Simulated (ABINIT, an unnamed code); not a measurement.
# ZrZnF6 (Fm-3m): one start, several treatments of the self-energy

How much does the gap of ZrZnF6 (Fm-3m) depend on the approximation to the self-energy?

Method: PBEsol and many-body steps on it, plane waves, in ABINIT 10.8.3.

Most raw output is cut from this account.

## (1) The structure

Symmetry: Fm-3m, No. 225, cubic system. Conventional cell: a = 8.058 Å, b = 8.058 Å, c = 8.058 Å, α = 90.00°, β = 90.00°, γ = 90.00°. Zr has 6 F at 2.01 Å nearest. Nearest to Zn lie 6 F at 2.02 Å. F has 1 Zr at 2.01 Å and 1 Zn at 2.02 Å nearest. Farther neighbours and most contacts between anions are not listed.

The cell and positions are those that the Materials Project relaxed with its own functionals (PBE, PBE+U or r2SCAN), kept fixed.

## (2) Empty states on the mesh, 2×2×2 mesh, 273 bands

This step: ABINIT 10.8.3; DFT, PBEsol, plane waves, norm-conserving pseudopotentials.

The sums over transitions need many empty states on a uniform mesh; this step solves for them.

Input file run.abi:

```
acell 3*1.0 Angstrom
rprim 
  -0.000000000000 4.028896100000 4.028896100000
  4.028896100000 -0.000000000000 4.028896100000
  4.028896100000 4.028896100000 -0.000000000000
ntypat 3
znucl 40 30 9
natom 8
typat 1 2 3 3 3 3 3 3
xred 
  0.000000000000 0.000000000000 0.000000000000
  0.500000000000 0.500000000000 0.500000000000
  0.750139860000 0.249860140000 0.249860140000
  0.249860140000 0.750139860000 0.750139860000
  0.249860140000 0.750139860000 0.249860140000
  0.750139860000 0.249860140000 0.750139860000
  0.249860140000 0.249860140000 0.750139860000
  0.750139860000 0.750139860000 0.249860140000
pp_dirpath "pseudos"
pseudos "Zr.upf, Zn.upf, F.upf"
ecut 38
ngkpt 2 2 2
nshiftk 1
shiftk 0 0 0
kptopt 1
chksymbreak 0
iscf -2
irdden 1
istwfk *1
nband 273
nbdbuf 24
tolwfr 1e-09
nstep 60
prtvol 0
indata_prefix "in"
outdata_prefix "out"
tmpdata_prefix "tmp"
```

Launch:

```sh
$ OMP_NUM_THREADS=1 mpirun -n 4 abinit run.abi > log
```

The job ended after 2.5 min (4 MPI ranks of Arm Neoverse V2, shared host; peak memory 0.46 GiB).

This step gave:

```yaml
gap: 6.313 eV
k_of_the_valence_top: 0.5, 0, 0
k_of_the_conduction_bottom: 0.5, 0, 0
least_direct_gap: 6.313 eV
k_points_computed: 3
lowest_point_of_the_top_converged_band_above_the_valence_top: 79.3675 eV
```

On this mesh the gap is 6.313 eV.

The density comes from a self-consistent run that is not shown.

## (3) Screening, 2×2×2 mesh, 123 bands, screening to 114.3 eV

The RPA dielectric matrix is built and inverted for each q.

This step: RPA screening on PBEsol, plane waves, norm-conserving pseudopotentials.

run.abi, as its differences from that of step 2:

```diff
@@ -26,10 +26,11 @@
 chksymbreak 0
-iscf -2
-irdden 1
 istwfk *1
-nband 273
-nbdbuf 24
-tolwfr 1e-09
-nstep 60
-prtvol 0
+occopt 1
+irdwfk 1
+optdriver 3
+nband 123
+ecuteps 4.2
+inclvkb 2
+awtr 1
+symchi 1
 indata_prefix "in"
```

Wall time 33 s (4 MPI ranks); peak memory 1.6 GiB; 2.2 min of CPU time.

Numbers from this step:

- ε∞ with local fields, on this mesh, along the program's q direction: 2.158
- the same without local fields: 2.318
- plasma frequency: 27.93 eV
- plane waves in the screening matrix: 339

Local fields lower ε∞ by 7 %. On a Γ-centred mesh this coarse the value itself is usually too large, while a short band sum pulls it down.

## (4) G0W0, Godby-Needs plasmon pole

The self-energy is evaluated for the states that the input lists, and the levels follow from it, in one-shot runs by the linearised quasiparticle equation.

This step: G0W0 on PBEsol, plane waves, norm-conserving pseudopotentials.

run.abi, as its differences from that of step 3:

```diff
@@ -29,8 +29,17 @@
 irdwfk 1
-optdriver 3
+optdriver 4
 nband 123
+gwcalctyp 0
+ecutsigx 38
+symsigma 1
+nkptgw 2
+kptgw 
+  0.5000000000 0.0000000000 0.0000000000
+  0.0000000000 0.0000000000 0.0000000000
+bdgw 
+  36 40
+  35 40
 ecuteps 4.2
-inclvkb 2
-awtr 1
-symchi 1
+irdscr 1
+ppmodel 1
 indata_prefix "in"
```

Wall time 10 s (4 MPI ranks); peak memory 1.2 GiB.

This step gave:

```yaml
g0w0_gap_on_the_points_computed: 11.15 eV
starting_gap_on_the_mesh: 6.313 eV
k_of_the_valence_top: 0.5, 0, 0
k_of_the_conduction_bottom: 0.5, 0, 0
z_at_the_valence_top: 0.816
z_at_the_conduction_bottom: 0.838
least_direct_g0w0_gap_on_the_computed_points: 11.15 eV
```

The gap on the mesh goes from 6.31 eV to 11.15 eV, a correction of +4.84 eV.

## (5) G0W0, von der Linden-Horsch plasmon pole

run.abi, as its differences from that of step 4:

```diff
@@ -43,3 +43,3 @@
 irdscr 1
-ppmodel 1
+ppmodel 3
 indata_prefix "in"
```

Wall time 7 s (4 MPI ranks); peak memory 1.2 GiB; 28 s of CPU time.

Numbers from this step:

| Item | Value |
| --- | --- |
| G0W0 gap on the points computed | 11.51 eV |
| starting gap on the mesh | 6.313 eV |
| k of the valence top | 0.5, 0, 0 |
| k of the conduction bottom | 0.5, 0, 0 |
| Z at the valence top | 0.902 |
| Z at the conduction bottom | 0.919 |
| least direct G0W0 gap on the computed points | 11.51 eV |

Against G0W0 in ABINIT (2×2×2 mesh, 123 bands, screening to 114.3 eV, Godby-Needs plasmon pole), the gap moves by +0.359 eV.

## (6) G0W0, Engel-Farid plasmon pole

run.abi, as its differences from that of step 5:

```diff
@@ -43,3 +43,3 @@
 irdscr 1
-ppmodel 3
+ppmodel 4
 indata_prefix "in"
```

Run time: 6.9 s. Hardware: 4 MPI ranks; peak memory 1.2 GiB.

This step gave:

* G0W0 gap on the points computed: 11.27 eV
* starting gap on the mesh: 6.313 eV
* k of the valence top: 0.5, 0, 0
* k of the conduction bottom: 0.5, 0, 0
* least direct G0W0 gap on the computed points: 11.27 eV

Against G0W0 in ABINIT (2×2×2 mesh, 123 bands, screening to 114.3 eV, Godby-Needs plasmon pole), the gap moves by +0.123 eV.

## (7) One-shot COHSEX

This step: one-shot COHSEX on PBEsol, plane waves, norm-conserving pseudopotentials.

run.abi, as its differences from that of step 6:

```diff
@@ -31,3 +31,3 @@
 nband 123
-gwcalctyp 0
+gwcalctyp 7
 ecutsigx 38
@@ -43,3 +43,2 @@
 irdscr 1
-ppmodel 4
 indata_prefix "in"
```

The job ended after 4.7 s (4 MPI ranks; peak memory 1.1 GiB; 18 s of CPU time).

Numbers from this step:

```
quasiparticle gap on the points computed              : 11.74 eV
starting gap on the mesh                              : 6.313 eV
k of the valence top                                  : 0.5, 0, 0
k of the conduction bottom                            : 0.5, 0, 0
least direct quasiparticle gap on the computed points : 11.74 eV
```

Against G0W0 in ABINIT (2×2×2 mesh, 123 bands, screening to 114.3 eV, Godby-Needs plasmon pole), the gap moves by +0.593 eV.

## (8) One-shot Hartree-Fock

This step: one-shot Hartree-Fock on PBEsol, plane waves, norm-conserving pseudopotentials.

run.abi, as its differences from that of step 7:

```diff
@@ -30,4 +30,4 @@
 optdriver 4
-nband 123
-gwcalctyp 7
+nband 41
+gwcalctyp 5
 ecutsigx 38
@@ -41,4 +41,4 @@
   35 40
-ecuteps 4.2
-irdscr 1
+ixc_sigma 40
+fftgw 31
 indata_prefix "in"
```

Wall time 4.3 s (4 MPI ranks); peak memory 1.1 GiB.

This step gave:

```yaml
quasiparticle_gap_on_the_points_computed: 20.32 eV
starting_gap_on_the_mesh: 6.313 eV
k_of_the_valence_top: 0.5, 0, 0
k_of_the_conduction_bottom: 0.5, 0, 0
least_direct_quasiparticle_gap_on_the_computed_points: 20.32 eV
```

Against G0W0 in ABINIT (2×2×2 mesh, 123 bands, screening to 114.3 eV, Godby-Needs plasmon pole), the gap moves by +9.168 eV.

## (9) Screening, 2×2×2 mesh, 123 bands, screening to 114.3 eV

This step: RPA screening on PBEsol, plane waves, norm-conserving pseudopotentials.

run.abi, as its differences from that of step 8:

```diff
@@ -29,16 +29,14 @@
 irdwfk 1
-optdriver 4
-nband 41
-gwcalctyp 5
-ecutsigx 38
-symsigma 1
-nkptgw 2
-kptgw 
-  0.5000000000 0.0000000000 0.0000000000
-  0.0000000000 0.0000000000 0.0000000000
-bdgw 
-  36 40
-  35 40
-ixc_sigma 40
-fftgw 31
+optdriver 3
+nband 123
+ecuteps 4.2
+inclvkb 2
+awtr 1
+symchi 1
+gwcalctyp 2
+nfreqre 16
+freqremax 40 eV
+nfreqim 8
+spmeth 1
+nomegasf 120
 indata_prefix "in"
```

Elapsed: 39 s, on 4 MPI ranks; peak memory 2.4 GiB; 2.6 min of CPU time.

Numbers from this step:

```
ε∞ with local fields, on this mesh, along the program's q direction : 2.164
the same without local fields                                       : 2.325
plasma frequency                                                    : 27.93 eV
plane waves in the screening matrix                                 : 339
```

## (10) G0W0, contour deformation

This step: G0W0 on PBEsol, plane waves, norm-conserving pseudopotentials.

run.abi, as its differences from that of step 9:

```diff
@@ -29,14 +29,16 @@
 irdwfk 1
-optdriver 3
+optdriver 4
 nband 123
+gwcalctyp 2
+ecutsigx 38
+symsigma 1
+nkptgw 2
+kptgw 
+  0.5000000000 0.0000000000 0.0000000000
+  0.0000000000 0.0000000000 0.0000000000
+bdgw 
+  36 40
+  35 40
 ecuteps 4.2
-inclvkb 2
-awtr 1
-symchi 1
-gwcalctyp 2
-nfreqre 16
-freqremax 40 eV
-nfreqim 8
-spmeth 1
-nomegasf 120
+irdscr 1
 indata_prefix "in"
```

Wall time 8.9 s (4 MPI ranks); peak memory 1.5 GiB; 35 s of CPU time.

Numbers from this step:

```yaml
g0w0_gap_on_the_points_computed: 11.07 eV
starting_gap_on_the_mesh: 6.313 eV
k_of_the_valence_top: 0.5, 0, 0
k_of_the_conduction_bottom: 0.5, 0, 0
least_direct_g0w0_gap_on_the_computed_points: 11.07 eV
```

Against G0W0 in ABINIT (2×2×2 mesh, 123 bands, screening to 114.3 eV, Godby-Needs plasmon pole), the gap moves by −0.075 eV.

## (11) The runs together

Times are wall times on 4 MPI ranks of Arm Neoverse V2, shared host, good to a factor of about two. A run's time includes the screening step that it read.

| run | mesh | bands | screening cutoff (eV) | DFT gap (eV) | gap on the mesh (eV) | direct (eV) | ε∞ used | time |
| --- | --- | --- | --- | --- | --- | --- | --- | --- |
| G0W0, Godby-Needs plasmon pole | 2×2×2 | 123 | 114.3 | 6.313 | 11.149 | 11.149 | 2.16 | 43 s |
| G0W0, von der Linden-Horsch plasmon pole | 2×2×2 | 123 | 114.3 | 6.313 | 11.508 | 11.508 | 2.16 | 40 s |
| G0W0, Engel-Farid plasmon pole | 2×2×2 | 123 | 114.3 | 6.313 | 11.272 | 11.272 | 2.16 | 40 s |
| one-shot COHSEX | 2×2×2 | 123 | 114.3 | 6.313 | 11.742 | 11.742 | 2.16 | 37 s |
| one-shot Hartree-Fock | 2×2×2 | - | - | 6.313 | 20.317 | 20.317 | - | 4.3 s |
| G0W0, contour deformation | 2×2×2 | 123 | 114.3 | 6.313 | 11.074 | 11.074 | 2.16 | 48 s |

## (12) Summary of results

| Item | Value |
| --- | --- |
| G0W0, Godby-Needs plasmon pole | 11.149 eV |
| G0W0, von der Linden-Horsch plasmon pole | 11.508 eV |
| G0W0, Engel-Farid plasmon pole | 11.272 eV |
| one-shot COHSEX | 11.742 eV |
| one-shot Hartree-Fock | 20.317 eV |
| G0W0, contour deformation | 11.074 eV |
| known limits | not at the basis limit; d shell near the gap, gap tends to lie low; no spin-orbit coupling; coarse k mesh |

What this shows: G0W0, von der Linden-Horsch plasmon pole: +0.359 eV against G0W0, Godby-Needs plasmon pole. G0W0, Engel-Farid plasmon pole: +0.123 eV against G0W0, Godby-Needs plasmon pole. One-shot COHSEX: +0.593 eV against G0W0, Godby-Needs plasmon pole. One-shot Hartree-Fock: +9.168 eV against G0W0, Godby-Needs plasmon pole. G0W0, contour deformation: −0.075 eV against G0W0, Godby-Needs plasmon pole. Bare exchange alone opens the gap to 20.32 eV; against G0W0, correlation takes back 9.17 eV. Static COHSEX lies above G0W0: it lacks the factor Z and overstates the Coulomb hole of the filled states. Bands and cutoff are finite, so the gap is not at the basis limit. The miss can reach some tenths of an eV and take either sign; the mesh is an error of its own. In the G0W0 runs levels were corrected at 2 k points alone, so a gap called «on the mesh» is the least over those, and an edge elsewhere would be missed. The 2×2×2 mesh is coarse for this cell, which bears on the long-range parts of exchange and screening. A d shell, filled or nearly so, lies near the gap. One-shot GW converges very slowly in bands there, not always from below, and on a semilocal start the gap tends to come out low; starts rich in exact exchange can overshoot instead. The many-body steps are scalar-relativistic: spin-orbit coupling is not in them.

[Paths, hosts, dates, memory and timing lines, banners, echoed tables and standing remarks are left out of the program output.]

[Logs are printed without paths, hosts, clocks, repeated set-up lines and the standing remarks that a program may print on its own settings, such as how far it seeks lower states.]

[Runs of the session that timed out or met a known fault of the program may be left out.]

[Hosts, paths, dates, database ids (printed as entryN), source tags and the programs' standing remarks are cut or masked in the printed files.]

[G0W0 gaps are taken among the corrected bands and points alone; a level outside them can change the order at an edge.]

[Where the unnamed code stands beside ABINIT at settings called matched, ABINIT's density can come from a denser mesh and the files from another edition; pairs whose starting gaps differed by over 0.03 eV were left out, so agreement reads better than it is.]
